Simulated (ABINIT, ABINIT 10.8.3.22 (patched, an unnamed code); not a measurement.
## Quasiparticle gap of TaAgO3 (Pm-3m) in ABINIT

Aim: the G0W0 gap of TaAgO3 (Pm-3m) on PBEsol, step by step.

Method: PBEsol and many-body steps on it, plane waves, in ABINIT 10.8.3.22 (patched build).

Report form: the programs' logs are mostly left out.

## Step 1: The starting structure

Symmetry: Pm-3m, No. 221, cubic system. The conventional cell has a = 3.999 Å, b = 3.999 Å, c = 3.999 Å, α = 90.00°, β = 90.00°, γ = 90.00°. Nearest to Ta lie 6 O at 2.00 Å. Nearest to Ag lie 12 O at 2.83 Å. Nearest to O lie 2 Ta at 2.00 Å. Farther neighbours and most contacts between anions are not listed.

The cell and positions are those that the Materials Project relaxed with its own functionals (PBE, PBE+U or r2SCAN), kept fixed. Spin-orbit coupling is left out unless a step names it.

## Step 2: Ground state

This step: ABINIT 10.8.3.22 (patched build); DFT, PBEsol, plane waves, norm-conserving pseudopotentials.

The ground-state density comes first.

run.abi reads:

```
acell 3*1.0 Angstrom
rprim 
  3.999370000000 0.000000000000 0.000000000000
  0.000000000000 3.999370000000 0.000000000000
  0.000000000000 0.000000000000 3.999370000000
ntypat 3
znucl 73 47 8
natom 5
typat 1 2 3 3 3
xred 
  0.000000000000 0.000000000000 0.000000000000
  0.500000000000 0.500000000000 0.500000000000
  0.000000000000 0.000000000000 0.500000000000
  0.000000000000 0.500000000000 0.000000000000
  0.500000000000 0.000000000000 0.000000000000
pp_dirpath "pseudos"
pseudos "Ta.upf, Ag.upf, O.upf"
ecut 37
ngkpt 6 6 6
nshiftk 1
shiftk 0 0 0
kptopt 1
chksymbreak 0
nband 31
occopt 1
tolvrs 1e-10
nstep 60
prtwf 0
optforces 0
optstress 0
indata_prefix "in"
outdata_prefix "out"
tmpdata_prefix "tmp"
```

Run with:

```bash
$ abinit run.abi > log
```

The job ended after 2.4 min (1 MPI rank of Arm Neoverse V1, shared host; peak memory 0.12 GiB).

Numbers from this step:

```yaml
total_energy: -7334.9752 eV
gap: 1.588 eV
k_of_the_valence_top: 0.5, 0.5, 0
k_of_the_conduction_bottom: 0, 0, 0
least_direct_gap: 2.171 eV
```

The gap is indirect, with the least direct gap 0.58 eV higher.

## Step 3: Bands along the symmetry lines

Levels along a band path, at the cheap level, show where the edges lie and whether the meshes to come will hold them.

run.abi reads:

```
acell 3*1.0 Angstrom
rprim 
  3.999370000000 0.000000000000 0.000000000000
  0.000000000000 3.999370000000 0.000000000000
  0.000000000000 0.000000000000 3.999370000000
ntypat 3
znucl 73 47 8
natom 5
typat 1 2 3 3 3
xred 
  0.000000000000 0.000000000000 0.000000000000
  0.500000000000 0.500000000000 0.500000000000
  0.000000000000 0.000000000000 0.500000000000
  0.000000000000 0.500000000000 0.000000000000
  0.500000000000 0.000000000000 0.000000000000
pp_dirpath "pseudos"
pseudos "Ta.upf, Ag.upf, O.upf"
ecut 37
iscf -2
irdden 1
kptopt 0
nkpt 50
kpt 
  0.00000000 0.00000000 0.00000000
  0.00000000 0.06250000 0.00000000
  0.00000000 0.12500000 0.00000000
  0.00000000 0.18750000 0.00000000
  0.00000000 0.25000000 0.00000000
  0.00000000 0.31250000 0.00000000
  0.00000000 0.37500000 0.00000000
  0.00000000 0.43750000 0.00000000
  0.00000000 0.50000000 0.00000000
  0.06250000 0.50000000 0.00000000
  0.12500000 0.50000000 0.00000000
  0.18750000 0.50000000 0.00000000
  0.25000000 0.50000000 0.00000000
  0.31250000 0.50000000 0.00000000
  0.37500000 0.50000000 0.00000000
  0.43750000 0.50000000 0.00000000
  0.50000000 0.50000000 0.00000000
  0.43750000 0.43750000 0.00000000
  0.37500000 0.37500000 0.00000000
  0.31250000 0.31250000 0.00000000
  0.25000000 0.25000000 0.00000000
  0.18750000 0.18750000 0.00000000
  0.12500000 0.12500000 0.00000000
  0.06250000 0.06250000 0.00000000
  0.00000000 0.00000000 0.00000000
  0.06250000 0.06250000 0.06250000
  0.12500000 0.12500000 0.12500000
  0.18750000 0.18750000 0.18750000
  0.25000000 0.25000000 0.25000000
  0.31250000 0.31250000 0.31250000
  0.37500000 0.37500000 0.37500000
  0.43750000 0.43750000 0.43750000
  0.50000000 0.50000000 0.50000000
  0.43750000 0.50000000 0.43750000
  0.37500000 0.50000000 0.37500000
  0.31250000 0.50000000 0.31250000
  0.25000000 0.50000000 0.25000000
  0.18750000 0.50000000 0.18750000
  0.12500000 0.50000000 0.12500000
  0.06250000 0.50000000 0.06250000
  0.00000000 0.50000000 0.00000000
  0.50000000 0.50000000 0.50000000
  0.50000000 0.50000000 0.43750000
  0.50000000 0.50000000 0.37500000
  0.50000000 0.50000000 0.31250000
  0.50000000 0.50000000 0.25000000
  0.50000000 0.50000000 0.18750000
  0.50000000 0.50000000 0.12500000
  0.50000000 0.50000000 0.06250000
  0.50000000 0.50000000 0.00000000
istwfk *1
nband 32
nbdbuf 2
tolwfr 1e-08
nstep 40
prtwf 0
prtvol 0
indata_prefix "in"
outdata_prefix "out"
tmpdata_prefix "tmp"
```

Run with:

```bash
$ abinit run.abi > log
```

Elapsed: 2.7 min, on 1 MPI rank; peak memory 0.18 GiB.

Numbers from this step:

| Property | Result |
| --- | --- |
| gap | 1.588 eV |
| k of the valence top | 0.5, 0.5, 0 |
| k of the conduction bottom | 0, 0, 0 |
| least direct gap | 2.171 eV |

The gap is 1.588 eV, as in the run before at this level.

The electronic bands at the labelled points (eV, zero at the top of the highest filled band):

```tsv
point	band 22	band 23	band 24	band 25	band 26	band 27	band 28	band 29
Γ	-1.37	-1.12	-1.12	-1.12	1.59	2.16	2.16	2.16
halfway	-1.43	-0.59	-0.58	-0.58	2.08	2.88	3.45	3.45
X	-1.36	-0.24	-0.17	-0.17	2.00	4.63	4.63	4.83
halfway	-0.97	-0.75	-0.45	-0.28	3.42	4.66	4.71	5.41
M	-1.26	-0.56	-0.56	0.00	4.69	4.69	5.13	6.10
halfway	-1.07	-0.70	-0.63	-0.54	3.38	3.44	3.49	4.54
Γ	-1.37	-1.12	-1.12	-1.12	1.59	2.16	2.16	2.16
halfway	-1.21	-0.88	-0.21	-0.21	3.41	4.33	4.33	4.75
R	-1.26	-0.33	-0.33	-0.33	3.32	6.04	6.04	6.04
halfway	-1.07	-0.41	-0.34	-0.25	4.15	4.46	5.20	5.32
X	-1.36	-0.24	-0.17	-0.17	2.00	4.63	4.63	4.83
jump to R	-1.26	-0.33	-0.33	-0.33	3.32	6.04	6.04	6.04
halfway	-1.25	-0.36	-0.36	-0.15	4.13	5.20	5.20	6.07
M	-1.26	-0.56	-0.56	0.00	4.69	4.69	5.13	6.10
```

## Step 4: Empty states on the mesh, 2×2×2 mesh, 60 bands

The sums over transitions need many empty states on a uniform mesh; this step solves for them.

run.abi reads:

```
acell 3*1.0 Angstrom
rprim 
  3.999370000000 0.000000000000 0.000000000000
  0.000000000000 3.999370000000 0.000000000000
  0.000000000000 0.000000000000 3.999370000000
ntypat 3
znucl 73 47 8
natom 5
typat 1 2 3 3 3
xred 
  0.000000000000 0.000000000000 0.000000000000
  0.500000000000 0.500000000000 0.500000000000
  0.000000000000 0.000000000000 0.500000000000
  0.000000000000 0.500000000000 0.000000000000
  0.500000000000 0.000000000000 0.000000000000
pp_dirpath "pseudos"
pseudos "Ta.upf, Ag.upf, O.upf"
ecut 37
ngkpt 2 2 2
nshiftk 1
shiftk 0 0 0
kptopt 1
chksymbreak 0
iscf -2
irdden 1
istwfk *1
nband 60
nbdbuf 4
tolwfr 1e-09
nstep 60
prtvol 0
indata_prefix "in"
outdata_prefix "out"
tmpdata_prefix "tmp"
```

Run with:

```bash
$ abinit run.abi > log
```

Run time: 33 s. Hardware: 1 MPI rank; peak memory 0.08 GiB.

This step gave:

| Quantity | Value |
| --- | --- |
| gap | 1.588 eV |
| k of the valence top | 0.5, 0.5, 0 |
| k of the conduction bottom | 0, 0, 0 |
| least direct gap | 2.171 eV |
| k points computed | 4 |
| lowest point of the top converged band, above the valence top | 30.73 eV |

On this mesh the gap is 1.588 eV.

## Step 5: Screening, 2×2×2 mesh, 56 bands, screening to 98 eV

The RPA dielectric matrix is built and inverted for each q.

This step: RPA screening on PBEsol, plane waves, norm-conserving pseudopotentials.

Changes to run.abi since step 4:

```diff
@@ -23,10 +23,11 @@
 chksymbreak 0
-iscf -2
-irdden 1
 istwfk *1
-nband 60
-nbdbuf 4
-tolwfr 1e-09
-nstep 60
-prtvol 0
+occopt 1
+irdwfk 1
+optdriver 3
+nband 56
+ecuteps 3.6
+inclvkb 2
+awtr 1
+symchi 1
 indata_prefix "in"
```

Run with:

```bash
$ abinit run.abi > log
```

Elapsed: 18 s, on 1 MPI rank; peak memory 0.24 GiB.

Numbers from this step:

* ε∞ with local fields, on this mesh, along the program's q direction: 11.71
* the same without local fields: 12.13
* plasma frequency: 32.83 eV
* plane waves in the screening matrix: 147

Local fields lower ε∞ by 4 %. On a Γ-centred mesh this coarse the value itself is usually too large, while a short band sum pulls it down.

## Step 6: Self-energy, 2×2×2 mesh, 56 bands, screening to 98 eV

The self-energy is evaluated for the states that the input lists, and the levels follow from it, in one-shot runs by the linearised quasiparticle equation.

This step: G0W0 on PBEsol, plane waves, norm-conserving pseudopotentials.

Changes to run.abi since step 5:

```diff
@@ -26,8 +26,19 @@
 irdwfk 1
-optdriver 3
+optdriver 4
 nband 56
+gwcalctyp 0
+ecutsigx 37
+symsigma 1
+nkptgw 3
+kptgw 
+  0.5000000000 0.5000000000 0.0000000000
+  0.0000000000 0.0000000000 0.0000000000
+  0.5000000000 0.0000000000 0.0000000000
+bdgw 
+  23 27
+  23 29
+  24 28
 ecuteps 3.6
-inclvkb 2
-awtr 1
-symchi 1
+irdscr 1
+ppmodel 1
 indata_prefix "in"
```

Run with:

```bash
$ abinit run.abi > log
```

It took 12 s on 1 MPI rank; peak memory 0.28 GiB.

Numbers from this step:

| Property | Result |
| --- | --- |
| G0W0 gap on the points computed | 2.345 eV |
| starting gap on the mesh | 1.588 eV |
| k of the valence top | 0.5, 0.5, 0 |
| k of the conduction bottom | 0, 0, 0 |
| Z at the valence top | 0.774 |
| Z at the conduction bottom | 0.834 |
| least direct G0W0 gap on the computed points | 3.463 eV |

The gap on the mesh goes from 1.59 eV to 2.34 eV, a correction of +0.76 eV.

Limits: finite bands, cutoff and mesh; d shell near the gap, gap tends to lie low; no spin-orbit coupling; coarse k mesh. v1 is the top filled band, c1 the lowest empty one. The levels before and after the correction (eV, zero at the valence-band top of each column):

```tsv
	conduction bottom	valence top
Kohn-Sham	1.59	0.00
G0W0	2.35	0.00
```

```tsv
	level	energy (eV)
Kohn-Sham	(0.5 0.5 0) v3-v2	-0.556
Kohn-Sham	(0.5 0.5 0) v1	0.000
Kohn-Sham	(0.5 0.5 0) c1-c2	4.692
Kohn-Sham	Γ v3-v1	-1.121
Kohn-Sham	Γ c1	1.588
Kohn-Sham	Γ c2-c4	2.157
G0W0	(0.5 0.5 0) v3-v2	-1.139
G0W0	(0.5 0.5 0) v1	0.000
G0W0	(0.5 0.5 0) c1-c2	6.356
G0W0	Γ v3-v1	-1.118
G0W0	Γ c1	2.345
G0W0	Γ c2-c4	3.530
```

## Step 7: Where the time went

Times are wall times on 1 MPI rank of Arm Neoverse V1, shared host, good to a factor of about two.

```tsv
step	time	share	memory (GiB)
ground state	2.4 min	39 %	0.12
bands along the symmetry lines	2.7 min	44 %	0.18
empty states on the mesh	33 s	9 %	0.08
screening	18 s	5 %	0.24
self-energy	12 s	3 %	0.28
```

## Step 8: Summary of results

```yaml
pbesol_gap: 1.59 eV, indirect
g0w0_gap_on_the_mesh: 2.34 eV
gw_settings: 2×2×2 mesh, 56 bands, screening to 98 eV, Godby-Needs plasmon pole
known_limits: not at the basis limit; d shell near the gap, gap tends to lie low; no spin-orbit coupling; coarse k mesh
```

In words: G0W0 moves the gap on the mesh from 1.59 eV to 2.34 eV (+0.76 eV), with Z of 0.77 and 0.83 at the edges. Local fields lower the RPA ε∞ on this mesh from 12.13 to 11.71; a Γ-centred mesh this coarse tends to raise both, most where the direct gap is narrow, while a short band sum lowers them. Only 3 of the mesh's irreducible points were corrected, so a valley elsewhere could overtake. Bands and cutoff are finite, so the gap is not at the basis limit. The miss can reach some tenths of an eV and take either sign; the mesh is an error of its own. In the G0W0 run levels were corrected at 3 k points alone, so a gap called «on the mesh» is the least over those, and an edge elsewhere would be missed. The 2×2×2 mesh is coarse for this cell, which bears on the long-range parts of exchange and screening. This is the ideal cubic cell; many perovskites, halides above all, are cubic only on average, and local tilts or off-centring can widen the gap. A d shell, filled or nearly so, lies near the gap. One-shot GW converges very slowly in bands there, not always from below, and on a semilocal start the gap tends to come out low; starts rich in exact exchange can overshoot instead. The many-body steps are scalar-relativistic: spin-orbit coupling is not in them.

[Paths, hosts, dates, memory and timing lines, banners, echoed tables and standing remarks are left out of the program output.]

[Logs are printed without paths, hosts, clocks, repeated set-up lines and the standing remarks that a program may print on its own settings, such as how far it seeks lower states.]

[Runs of the session that timed out or met a known fault of the program may be left out.]

[Hosts, paths, dates, database ids (printed as entryN), source tags and the programs' standing remarks are cut or masked in the printed files.]

[G0W0 gaps are taken among the corrected bands and points alone; a level outside them can change the order at an edge.]

[Where the unnamed code stands beside ABINIT at settings called matched, ABINIT's density can come from a denser mesh and the files from another edition; pairs whose starting gaps differed by over 0.03 eV were left out, so agreement reads better than it is.]
